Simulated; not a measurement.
# Angle-resolved view of the (100) face of fcc Cu (7-atom slab)

Aim: the bands that angle-resolved photoemission would see on the (100) face of fcc Cu (7-atom slab), and the vacuum level.

What experiments report for this system:
- Work function, clean Cu(100) surface: 4.65 eV (UPS (He I) secondary electron cut-off, normal emission; single crystal cleaned by Ar+ bombardment and annealing in UHV). “Self-assembly of the chiral donor-acceptor molecule DCzDCN on Cu(100)”, 2023, arxiv:2310.19534.
- Work function, bare Cu(100) surface: 4.73 eV (clean single crystal surface, literature value; cited literature value, quoted in passing; measurement method and temperature not given). Quoted in “Contrasting Mechanisms for Photodissociation of Methyl Halides Adsorbed on Thin Films of C6H6 and C6F6”, 2021, arxiv:2101.10381.

Calculated with an electronic-structure code; DFT, PBEsol, plane-wave PAW, scalar-relativistic; PAW set soft_1.

## Step 1: The structure

The cell holds 7 atoms: 7 Cu. Cell: a = 2.556 Å, b = 2.556 Å, c = 24.845 Å, α = 90.0°, β = 90.0°, γ = 90.0°. It derives from Cu. How the cell was made: stoichiometric; both faces alike; layers: 7. Regions: L1, 1 atom (1 Cu); L2, 1 atom (1 Cu); L3, 1 atom (1 Cu); mid, 1 atom (1 Cu); rest, 3 atoms (3 Cu). Vacuum lies along c.

## Step 2: Relaxation

Levels and vacuum steps follow bond lengths, so the atoms are relaxed first. 3 atoms are held to stand for the bulk.

The input, input.yaml:

```yaml
crystal:
  lattice:
    - [2.556191014, 0.0, 0.0]
    - [0.0, 2.556191014, 0.0]
    - [0.0, 0.0, 24.845]
  atoms:
    - { symbol: Cu, position: [0.0, 0.0, 0.71825317] }
    - { symbol: Cu, position: [0.5, 0.5, 0.645502113] }
    - { symbol: Cu, position: [0.0, 0.0, 0.572751057] }
    - { symbol: Cu, position: [0.5, 0.5, 0.5] }
    - { symbol: Cu, position: [0.0, 0.0, 0.427248943] }
    - { symbol: Cu, position: [0.5, 0.5, 0.354497887] }
    - { symbol: Cu, position: [0.0, 0.0, 0.28174683] }
kpoints:
  mp_grid: { grid: [12, 12, 1] }
scf:
  occupations: { method: fermi_dirac, width: 0.05 }
  n_extra_bands: 8
hamiltonian:
  xc: pbesol
  pseudopotentials: { kind: paw, paw: { folder: soft_1 }, xc_functional: pbe }
output:
  forces: true
  write_potential: true
  volumetric_format: []
relax:
  f_tol: 0.03
  max_steps: 45
  constraints: [{ sites: [2, 3, 4] }]
```

Launch:

```bash
> dft run input.yaml --threads 4 --pin off --max-ram 11264MiB --backend cpu --events-out ev --progress --plain --runs-dir out
```

Then come: layer-resolved bands, DOS and potential. Settings of the main run: cutoff 420 eV, 14×14×1 k-mesh, Fermi-Dirac occupations, smearing width 0.05 eV, photon energies (21.2, 60, 100, 1486.7, 5950) eV, gaussian fwhm 0.35 eV, lorentzian fwhm at zero 0.2 eV, lorentzian slope 0.05 eV per eV, sample temperature 300 K, light linear, emission gaussian fwhm 0.5 eV, emission angle 60 deg from the normal, DOS method Gaussian, spectral half width 0.15 eV, supercell matrix ([1, 0, 0], [0, 1, 0], [0, 0, 1]), primitive lattice ([2.556191, 0.0, 0.0], [0.0, 2.556191, 0.0], [0.0, 0.0, 24.845]) Å, paw, PAW set soft 1.

Q: Predict the work function.

The Fermi level of the (100) face of fcc Cu (7-atom slab) lies 4.63 eV below the vacuum. Only the strongest levels a point were stored, too few to count surface states. At 21.2 eV the valence spectrum has its highest listed peak within 10.8 eV at 1.9 eV (Cu 3d).

```
work function                                                                 : 4.63 eV
Cu 3d centre of the filled part above −10 eV, from the plotted curve, layer 1 : -2.48 eV
Cu 3d centre of the filled part above −10 eV, from the plotted curve, middle  : -2.86 eV
Cu 3d centre of the filled part above −10 eV, from the plotted curve, layer 3 : -2.90 eV
```

At 1486.7 eV the valence spectrum has its highest listed peak within 10.8 eV at 1.9 eV (Cu 3d). The shell named is the one with most of the intensity, cross sections included, not always the one with most states there. In the main run, from 1486.7 eV towards hard X-rays the Cu 4s share grows by 41 points, as its cross section falls more slowly with photon energy than those of the shells it gains on. Against experiment, the work function is 4.63 eV here and 4.65 eV measured (“Self-assembly of the chiral donor-acceptor molecule DCzDCN on Cu(100)”, 2023, arxiv:2310.19534), alike to 0.05 eV. Papers on this face give 4.65 to 4.73 eV, so a single measurement carries that much doubt. Small or evenly spaced maxima in the DOS and spectra can be ripples of the k-mesh or the slab's few quantum-well levels. The slab's own atoms span 10.5 Å, so bulk bands appear as a few quantum-well levels, and states of the two faces can mix.

Run times and hardware (PBEsol, Cu, 7 atoms, cutoff 420 eV), all on 4 threads of Intel Xeon Platinum 8488C (Sapphire Rapids), shared host:

| run | k-mesh | wall time |
| --- | --- | --- |
| relaxation of atoms | 12×12×1 | 23 s |
| SCF, states at listed k-points and DOS | 14×14×1 | 15 s |

[Logs are printed without paths, hosts, clocks, repeated set-up lines and the standing remarks that a program may print on its own settings, such as how far it seeks lower states.]

[Hosts, paths, dates, database ids (printed as entryN), source tags and the programs' standing remarks are cut or masked in the printed files.]

[Maps of the electrostatic potential energy from the program leave out the sawtooth potential of an applied field or a dipole correction, so their vacuum need not be flat; work functions include it.]
